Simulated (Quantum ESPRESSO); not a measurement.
# AgBr (Fm-3m): functionals and potentials for phonons, part 2 of 4

Aim: how far do the phonons of AgBr (Fm-3m) hang on the functional and the potentials?

Quantum ESPRESSO 7.5; DFT LDA, scalar-relativistic, plane waves, PseudoDojo norm-conserving pseudopotentials.

So far. Step 2 (A probe with smearing): A gap of 0.37 eV opens on this mesh, so the crystal is taken as an insulator; the start stands at -4.2 GPa. Step 4 (Ground state): The cell stands at -0.011 GPa, close enough for phonons.

The database entry behind the starting cell differs from later determinations by our own check (about 0.6 % short of the room-temperature cell), so it need not match the best structure at ambient conditions.

**5. Linear response at Γ**

At q = 0 one unit cell holds all displacements; symmetry groups them into irreducible representations that are solved one by one. The response to a field gives ε∞ and the Born charges, which polar modes need.

Input file ph.in:

```
phonons
&INPUTPH
  prefix = 'x'
  outdir = './tmp'
  fildyn = 'g.dyn'
  tr2_ph = 1.0d-18
  epsil  = .true.
/
0.000000000000 0.000000000000 0.000000000000
```

Command:

```
OMP_NUM_THREADS=1 mpirun -n 4 ph.x -nk 4 -in ph.in > ph.out
```

The log of the run:

```text
[banners, grids, parts of the stress and lines that vanish by symmetry left out]
[banner, memory and clock lines left out]
Program PHONON v.7.5

     ./tmp/x.save/

     IMPORTANT: XC functional enforced from input :
     Exchange-correlation= PW
                           (   1   4   0   0   0   0   0)
     Any further DFT definition will be discarded
     Please, verify this is what you really want

     G-vector sticks info

     Reading collected, re-writing distributed wavefunctions in ./tmp/

     Number and degeneracy of irreps per q-point
       N         xq(1)         xq(2)         xq(3)   N irreps
       1   0.000000000   0.000000000   0.000000000       2
        3   3

     Calculation of q =    0.0000000   0.0000000   0.0000000

     phonons

     bravais-lattice index     =            0
     lattice parameter (alat)  =       7.4606  a.u.
     unit-cell volume          =     293.6333 (a.u.)^3
     number of atoms/cell      =            2
     number of atomic types    =            2
     kinetic-energy cut-off    =      86.0000  Ry
     charge density cut-off    =     344.0000  Ry
     convergence threshold     =      1.0E-18
     beta                      =       0.7000
     number of iterations used =            4
     Exchange-correlation= PW
                           (   1   4   0   0   0   0   0)

     celldm(1)=    7.46059  celldm(2)=    0.00000  celldm(3)=    0.00000
     celldm(4)=    0.00000  celldm(5)=    0.00000  celldm(6)=    0.00000

     crystal axes: (cart. coord. in units of alat)
               a(1) = (  0.0000  0.7071  0.7071 )
               a(2) = (  0.7071  0.0000  0.7071 )
               a(3) = (  0.7071  0.7071  0.0000 )

     reciprocal axes: (cart. coord. in units 2 pi/alat)
               b(1) = ( -0.7071  0.7071  0.7071 )
               b(2) = (  0.7071 -0.7071  0.7071 )
               b(3) = (  0.7071  0.7071 -0.7071 )

     Atoms inside the unit cell:

     Cartesian axes

     site n.  atom      mass           positions (alat units)
        1  Ag    107.8682   tau(    1) = (    0.00000    0.00000    0.00000  )
        2  Br     79.9040   tau(    2) = (    0.70711    0.70711    0.70711  )

     Computing dynamical matrix for
                    q = (   0.0000000   0.0000000   0.0000000 )

     49 Sym.Ops. (with q -> -q+G )

     G cutoff =  485.0043  (  31415 G-vectors)     FFT grid: ( 45, 45, 45)
     number of k points=    47
                       cart. coord. in units 2pi/alat
        k(    1) = (   0.0000000   0.0000000   0.0000000), wk =   0.0020000
        k(    2) = (   0.0707107   0.0707107  -0.0707107), wk =   0.0160000
        k(    3) = (   0.1414214   0.1414214  -0.1414214), wk =   0.0160000
        [... further k-points left out ...]

     PseudoPot. # 1 for Ag read from file:
     ./pseudo/Ag.upf
     Pseudo is Norm-conserving + core correction, Zval = 19.0
     Using radial grid of 1484 points,  6 beta functions with:
                l(1) =   0
                l(2) =   0
                l(3) =   1
                l(4) =   1
                l(5) =   2
                l(6) =   2

     PseudoPot. # 2 for Br read from file:
     ./pseudo/Br.upf
     Pseudo is Norm-conserving + core correction, Zval =  7.0
     Using radial grid of 1084 points,  6 beta functions with:
                l(1) =   0
                l(2) =   0
                l(3) =   1
                l(4) =   1
                l(5) =   2
                l(6) =   2

     Mode symmetry, O_h (m-3m)  point group:

     Electric field:
     Dielectric constant
     Born effective charges as d Force / d E

     Atomic displacements:
     There are    2 irreducible representations

     Representation     1      3 modes -  To be done

     Representation     2      3 modes -  To be done

     Alpha used in Ewald sum =   2.8000

     Electric Fields Calculation

      iter #   1   av.it.:   9.1
      thresh= 1.000E-02 alpha_mix =  0.700 |ddv_scf|^2 =  8.240E-08

      iter #   2   av.it.:  16.7
      thresh= 2.871E-05 alpha_mix =  0.700 |ddv_scf|^2 =  5.054E-09

      iter #   3   av.it.:  16.4
      thresh= 7.109E-06 alpha_mix =  0.700 |ddv_scf|^2 =  1.107E-10

      iter #   4   av.it.:  16.7
      thresh= 1.052E-06 alpha_mix =  0.700 |ddv_scf|^2 =  5.011E-12

      iter #   5   av.it.:  16.8
      thresh= 2.239E-07 alpha_mix =  0.700 |ddv_scf|^2 =  7.745E-14

      iter #   6   av.it.:  16.4
      thresh= 2.783E-08 alpha_mix =  0.700 |ddv_scf|^2 =  2.703E-15

      iter #   7   av.it.:  16.4
      thresh= 5.199E-09 alpha_mix =  0.700 |ddv_scf|^2 =  2.083E-18

      iter #   8   av.it.:  17.0
      thresh= 1.443E-10 alpha_mix =  0.700 |ddv_scf|^2 =  1.057E-19

     End of electric fields calculation

          Dielectric constant in cartesian axis

          (       6.944552625       0.000000000       0.000000000 )
          (      -0.000000000       6.944552625       0.000000000 )
          (       0.000000000      -0.000000000       6.944552625 )

          Effective charges (d Force / dE) in cartesian axis without acoustic sum rule applied (asr)

           atom    1  Ag    Mean Z*:        1.50942
      Ex  (        1.50942        0.00000        0.00000 )
      Ey  (        0.00000        1.50942        0.00000 )
      Ez  (        0.00000        0.00000        1.50942 )
           atom    2  Br    Mean Z*:       -1.51201
      Ex  (       -1.51201        0.00000       -0.00000 )
      Ey  (       -0.00000       -1.51201       -0.00000 )
      Ez  (       -0.00000       -0.00000       -1.51201 )

          Effective charges Sum: Mean:       -0.00259
             -0.00259        0.00000        0.00000
              0.00000       -0.00259        0.00000
             -0.00000        0.00000       -0.00259

          Effective charges (d Force / dE) in cartesian axis with asr applied:
           atom    1  Ag    Mean Z*:        1.51072
      E*x (        1.51072        0.00000        0.00000 )
      E*y (        0.00000        1.51072        0.00000 )
      E*z (        0.00000        0.00000        1.51072 )
           atom    2  Br    Mean Z*:       -1.51072
      E*x (       -1.51072       -0.00000       -0.00000 )
      E*y (       -0.00000       -1.51072       -0.00000 )
      E*z (       -0.00000       -0.00000       -1.51072 )

     Representation #   1 modes #   1   2   3

     Self-consistent Calculation

      iter #   1   av.it.:   8.4
      thresh= 1.000E-02 alpha_mix =  0.700 |ddv_scf|^2 =  1.226E-07

      iter #   2   av.it.:  16.9
      thresh= 3.501E-05 alpha_mix =  0.700 |ddv_scf|^2 =  1.463E-08

      iter #   3   av.it.:  16.8
      thresh= 1.209E-05 alpha_mix =  0.700 |ddv_scf|^2 =  1.998E-10

      iter #   4   av.it.:  17.0
      thresh= 1.414E-06 alpha_mix =  0.700 |ddv_scf|^2 =  3.846E-12

      iter #   5   av.it.:  17.2
      thresh= 1.961E-07 alpha_mix =  0.700 |ddv_scf|^2 =  4.080E-14

      iter #   6   av.it.:  17.2
      thresh= 2.020E-08 alpha_mix =  0.700 |ddv_scf|^2 =  1.018E-16

[...]
End of self-consistent calculation

     Convergence has been achieved

     Representation #   2 modes #   4   5   6

     Self-consistent Calculation

[...]
iter #   2   av.it.:  17.8
      thresh= 2.464E-04 alpha_mix =  0.700 |ddv_scf|^2 =  1.035E-06

      iter #   3   av.it.:  17.3
      thresh= 1.017E-04 alpha_mix =  0.700 |ddv_scf|^2 =  2.087E-09

      iter #   4   av.it.:  17.9
      thresh= 4.569E-06 alpha_mix =  0.700 |ddv_scf|^2 =  1.160E-10

      iter #   5   av.it.:  18.1
      thresh= 1.077E-06 alpha_mix =  0.700 |ddv_scf|^2 =  1.585E-13

      iter #   6   av.it.:  17.8
      thresh= 3.981E-08 alpha_mix =  0.700 |ddv_scf|^2 =  1.724E-15

      iter #   7   av.it.:  17.8
      thresh= 4.152E-09 alpha_mix =  0.700 |ddv_scf|^2 =  9.649E-18

      iter #   8   av.it.:  17.4
      thresh= 3.106E-10 alpha_mix =  0.700 |ddv_scf|^2 =  6.227E-19

     End of self-consistent calculation

     Convergence has been achieved

     Number of q in the star =    1
     List of q in the star:
          1   0.000000000   0.000000000   0.000000000

          Dielectric constant in cartesian axis

          (       6.944552625       0.000000000       0.000000000 )
          (      -0.000000000       6.944552625       0.000000000 )
          (       0.000000000      -0.000000000       6.944552625 )

          Effective charges (d Force / dE) in cartesian axis without acoustic sum rule applied (asr)

           atom    1  Ag    Mean Z*:        1.50942
      Ex  (        1.50942        0.00000        0.00000 )
      Ey  (        0.00000        1.50942        0.00000 )
      Ez  (        0.00000        0.00000        1.50942 )
           atom    2  Br    Mean Z*:       -1.51201
      Ex  (       -1.51201        0.00000       -0.00000 )
      Ey  (       -0.00000       -1.51201       -0.00000 )
      Ez  (       -0.00000       -0.00000       -1.51201 )

          Effective charges Sum: Mean:       -0.00259
             -0.00259        0.00000        0.00000
              0.00000       -0.00259        0.00000
             -0.00000        0.00000       -0.00259

          Effective charges (d Force / dE) in cartesian axis with asr applied:
           atom    1  Ag    Mean Z*:        1.51072
      E*x (        1.51072        0.00000        0.00000 )
      E*y (        0.00000        1.51072        0.00000 )
      E*z (        0.00000        0.00000        1.51072 )
           atom    2  Br    Mean Z*:       -1.51072
      E*x (       -1.51072       -0.00000       -0.00000 )
      E*y (       -0.00000       -1.51072       -0.00000 )
      E*z (       -0.00000       -0.00000       -1.51072 )

     Diagonalizing the dynamical matrix

     q = (    0.000000000   0.000000000   0.000000000 )

 **************************************************************************
     freq (    1) =      -0.013847 [THz] =      -0.461890 [cm-1]
     freq (    2) =      -0.013847 [THz] =      -0.461890 [cm-1]
     freq (    3) =      -0.013847 [THz] =      -0.461890 [cm-1]
     freq (    4) =       2.903327 [THz] =      96.844570 [cm-1]
     freq (    5) =       2.903327 [THz] =      96.844570 [cm-1]
     freq (    6) =       2.903327 [THz] =      96.844570 [cm-1]
 **************************************************************************

     Mode symmetry, O_h (m-3m)  point group:

     freq (   1-   3) =         -0.5  [cm-1]   --> T_1u G_15  G_4- I
     freq (   4-   6) =         96.8  [cm-1]   --> T_1u G_15  G_4- I
```

It took 13 min on 4 MPI ranks of Intel Xeon at 2.70GHz, shared host.

This step gave:

* miss of the charge sum rule: 0.002590 e
* largest acoustic frequency at the zone centre before the sum rule: -0.46 cm⁻¹
* highest optical zone-centre mode (no LO-TO term): 96.84 cm⁻¹
* lowest optical zone-centre mode: 96.84 cm⁻¹
* mean high-frequency dielectric constant: 6.945
* largest Born charge in size (third of the trace): 1.512 e

Born charge (rows field, columns displacement), before the sum rule (e), principal values of the symmetric part by kind of site:

| atom | atoms with these values | low | middle | high | mean |
| --- | --- | --- | --- | --- | --- |
| Ag1 | 1 | 1.51 | 1.51 | 1.51 | 1.51 |
| Br2 | 1 | -1.51 | -1.51 | -1.51 | -1.51 |

In full for Br2:

```
-1.51  0.00  0.00
 0.00 -1.51  0.00
 0.00  0.00 -1.51
```

High-frequency dielectric tensor:

```
6.94 0.00 0.00
0.00 6.94 0.00
0.00 0.00 6.94
```

The acoustic modes at Γ come out as far as 0.5 cm⁻¹ from zero, where they should vanish, a small numerical error; the Born charges miss their sum rule by 0.0026 e, which is good.

**6. Modes with the sum rule**

A rigid shift of the crystal must cost nothing, but grids and finite bases break this; the acoustic sum rule is imposed before the matrix is diagonalised again. With Born charges the intensities follow, and the static dielectric tensor.

Input file dynmat.in:

```
&INPUT
  fildyn = 'g.dyn'
  asr    = 'simple'
  fileig = 'dynmat.eig'
  lperm  = .true.
/
```

Command:

```
dynmat.x -in dynmat.in > dynmat.out
```

The log of the run:

```text
[banner, memory and clock lines left out]
Program DYNMAT v.7.5

     Reading Dynamical Matrix from file g.dyn
     ...Force constants read
     ...epsilon and Z* read
     A direction for q was not specified:TO-LO splitting will be absent

     Polarizability (A^3 units)
     multiply by 0.335400 for Clausius-Mossotti correction
        20.583445   -0.000000    0.000000
         0.000000   20.583445   -0.000000
         0.000000    0.000000   20.583445

     IR activities are in (D/A)^2/amu units

# mode   [cm-1]    [THz]      IR
    1      0.00    0.0000    0.0000
    2      0.00    0.0000    0.0000
    3      0.00    0.0000    0.0000
    4     96.85    2.9034    1.1471
    5     96.85    2.9034    1.1471
    6     96.85    2.9034    1.1471

Electronic dielectric permittivity tensor (relative, adimensional)
         6.944553   -0.000000    0.000000
         0.000000    6.944553   -0.000000
         0.000000    0.000000    6.944553

 ... with zone-center polar mode contributions
        12.939489    0.000000    0.000000
         0.000000   12.939489    0.000000
         0.000000    0.000000   12.939489
```

Wall time 0.79 s (1 thread).

This step gave:

```
highest optical zone-centre mode (no LO-TO term) : 96.85 cm⁻¹
lowest optical zone-centre mode                  : 96.85 cm⁻¹
mean static dielectric constant                  : 12.94
```

Unit eigenvectors of the mass-weighted matrix after the sum rule; no LO-TO term. Modes at Γ, with each element's share of the kinetic energy:

| mode | frequency (cm⁻¹) | symmetry | Ag % | Br % |
| --- | --- | --- | --- | --- |
| 1 | 0.0 | acoustic | 57 | 43 |
| 2 | 0.0 | acoustic | 57 | 43 |
| 3 | 0.0 | acoustic | 57 | 43 |
| 4 | 96.8 | T1u | 43 | 57 |
| 5 | 96.8 | T1u | 43 | 57 |
| 6 | 96.8 | T1u | 43 | 57 |

Displacements in mode 5 (96.8 cm⁻¹), the largest set to 1:
```
Ag1  0.00  0.00 -0.74
Br2  0.00  0.00  1.00
```

Degenerate modes summed, no LO-TO term. Lines of the infrared spectrum (strongest = 100):

| position (cm⁻¹) | lines merged | label | IR intensity, relative |
| --- | --- | --- | --- |
| 97 | 3 | T1u | 100 |

Static dielectric tensor (ions relaxed, fixed cell):

```
12.94  0.00  0.00
 0.00 12.94  0.00
 0.00  0.00 12.94
```

The rule moves no optical mode by more than 0.1 cm⁻¹.

**7. The LO-TO splitting (1 0 0)**

A longitudinal polar mode sets up a macroscopic field that stiffens it; the term hangs on the direction from which q goes to zero.

Input file dynmat.in:

```
&INPUT
  fildyn = 'g.dyn'
  asr    = 'simple'
  fileig = 'dynmat.eig'
  q(1)   = 1.0
  q(2)   = 0.0
  q(3)   = 0.0
/
```

Command:

```
dynmat.x -in dynmat.in > dynmat.out
```

The log of the run:

```text
[banner, memory and clock lines left out]
Program DYNMAT v.7.5

     Reading Dynamical Matrix from file g.dyn
     ...Force constants read
     ...epsilon and Z* read

     Polarizability (A^3 units)
     multiply by 0.335400 for Clausius-Mossotti correction
        20.583445   -0.000000    0.000000
         0.000000   20.583445   -0.000000
         0.000000    0.000000   20.583445

     IR activities are in (D/A)^2/amu units

# mode   [cm-1]    [THz]      IR
    1      0.00    0.0000    0.0000
    2      0.00    0.0000    0.0000
    3      0.00    0.0000    0.0000
    4     96.85    2.9034    1.1471
    5     96.85    2.9034    1.1471
    6    132.20    3.9631    1.1471
```

The job ended after 0.8 s (1 thread).

Read from the output:

```yaml
highest_mode_moved_by_the_lo_to_term: 132.2 cm⁻¹
```

Zone-centre frequencies as printed; negative means imaginary. Modes:

| mode | frequency (cm⁻¹) |
| --- | --- |
| 1 | 0 |
| 2 | 0 |
| 3 | 0 |
| 4 | 96.85 |
| 5 | 96.85 |
| 6 | 132.2 |

The field moves one mode, from 97 to 132 cm⁻¹; the others stay.

**8. Relaxation, PBE, PseudoDojo NC**

Each level has its own equilibrium cell, and frequencies belong to that cell.

The potential files change with the level, under the same file names as before.

This step: DFT PBE, scalar-relativistic, plane waves, PseudoDojo norm-conserving pseudopotentials (Quantum ESPRESSO 7.5).

Input file relax.in:

```
&CONTROL
  calculation   = 'vc-relax'
  prefix        = 'x'
  outdir        = './tmp'
  pseudo_dir    = './pseudo'
  tprnfor       = .true.
  tstress       = .true.
  forc_conv_thr = 2.0d-05
  etot_conv_thr = 1.0d-07
  nstep         = 40
/
&SYSTEM
  ibrav       = 0
  nat         = 2
  ntyp        = 2
  ecutwfc     = 98
  occupations = 'fixed'
  nbnd        = 15
/
&ELECTRONS
  conv_thr         = 1.0d-11
  mixing_beta      = 0.7
  electron_maxstep = 100
/
&IONS
/
&CELL
  press_conv_thr = 0.2
/
ATOMIC_SPECIES
 Ag    107.8682  Ag.upf
 Br     79.9040  Br.upf
CELL_PARAMETERS angstrom
     0.000000000    2.791641144    2.791641144
     2.791641144    0.000000000    2.791641144
     2.791641144    2.791641144    0.000000000
ATOMIC_POSITIONS crystal
 Ag     0.000000000   0.000000000   0.000000000
 Br     0.500000000   0.500000000   0.500000000
K_POINTS automatic
 8 8 8 0 0 0
```

Command:

```
OMP_NUM_THREADS=1 mpirun -n 4 pw.x -nk 4 -in relax.in > relax.out
```

The log of the run:

```text
[banners, grids, parts of the stress and lines that vanish by symmetry left out]
[banner, memory and clock lines left out]
Program PWSCF v.7.5

[...]
kinetic-energy cutoff     =      98.0000  Ry
     charge density cutoff     =     392.0000  Ry
     scf convergence threshold =      1.0E-11
[...]
energy convergence thresh.=      1.0E-07
     force convergence thresh. =      2.0E-05
     press convergence thresh. =      2.0E-01
     Exchange-correlation= PBE
                           (   1   4   3   4   0   0   0)
[...]
48 Sym. Ops., with inversion, found
[...]
number of k points=    29
[...]
End of self-consistent calculation
[...]
highest occupied, lowest unoccupied level (ev):     9.7162   10.3898
!    total energy              =    -341.54186327 Ry
[...]
convergence has been achieved in   9 iterations
[...]
kinetic-energy cutoff     =      98.0000  Ry
     charge density cutoff     =     392.0000  Ry
     scf convergence threshold =      1.0E-13
[...]
press convergence thresh. =      2.0E-01
     Exchange-correlation= PBE
                           (   1   4   3   4   0   0   0)
[...]
48 Sym. Ops., with inversion, found
[...]
number of k points=    29
[...]
End of self-consistent calculation
[...]
highest occupied, lowest unoccupied level (ev):     7.3994    8.0875
!    total energy              =    -341.55123274 Ry
[...]
convergence has been achieved in  11 iterations
[...]
atom    1 type  1   force =     0.00000000    0.00000000    0.00000000
     atom    2 type  2   force =     0.00000000    0.00000000    0.00000000
     Total force =     0.000000     Total SCF correction =     0.000000
[...]
total   stress  (Ry/bohr**3)                   (kbar)     P=       -0.02
[...]
XML data file, charge density, pseudopotentials, collected wavefunctions
```

It took 1.9 min on 4 MPI ranks.

Step by step:

| step | energy less that of the first step (eV) | largest force (eV/Å) | pressure (GPa) | volume (Å³) |
| --- | --- | --- | --- | --- |
| 1 | 0.0000 | 0.0000 | 7.51 | 43.51 |
| 2 | -0.0646 | 0.0000 | 4.86 | 45.20 |
| 3 | -0.1078 | 0.0000 | 2.49 | 47.10 |
| 4 | -0.1268 | 0.0000 | 0.40 | 49.29 |
| 5 | -0.1274 | 0.0000 | 0.04 | 49.72 |
| 6 | -0.1274 | 0.0000 | 0.00 | 49.78 |
| 7 | -0.1274 | 0.0000 | 0.00 | 49.78 |
| 8 | -0.1275 | 0.0000 | 0.00 | 49.78 |

| conventional cell, symmetrised | before | after | change |
| --- | --- | --- | --- |
| a (Å) | 5.583 | 5.839 | +4.6 % |
| b (Å) | 5.583 | 5.839 | +4.6 % |
| c (Å) | 5.583 | 5.839 | +4.6 % |
| volume (Å³/atom) | 21.76 | 24.89 | +14.4 % |

Final coordinates:

```cif
data_structure
_symmetry_space_group_name_H-M 'P 1'
_symmetry_Int_Tables_number 1
_cell_length_a 4.1291
_cell_length_b 4.1291
_cell_length_c 4.1291
_cell_angle_alpha 60.000
_cell_angle_beta 60.000
_cell_angle_gamma 60.000
_cell_volume 49.78
loop_
_atom_site_label
_atom_site_type_symbol
_atom_site_fract_x
_atom_site_fract_y
_atom_site_fract_z
_atom_site_occupancy
Ag1 Ag 0.00000 0.00000 0.00000 1
Br2 Br 0.50000 0.50000 0.50000 1
```

This step gave:

```
volume per atom   : 24.89 Å³
pressure          : -0.002 GPa
gap on the k-mesh : 0.6881 eV
```

The volume changes by +14.4 % from the cell with which this run began.

(Continued in part 3 of 4.)

[Host names and launcher messages were left out of these logs when they were recorded.]

[Logs are printed without paths, hosts, clocks, repeated set-up lines and the standing remarks that a program may print on its own settings, such as how far it seeks lower states.]

[Hosts, paths, dates, database ids (printed as entryN), source tags and the programs' standing remarks are cut or masked in the printed files.]
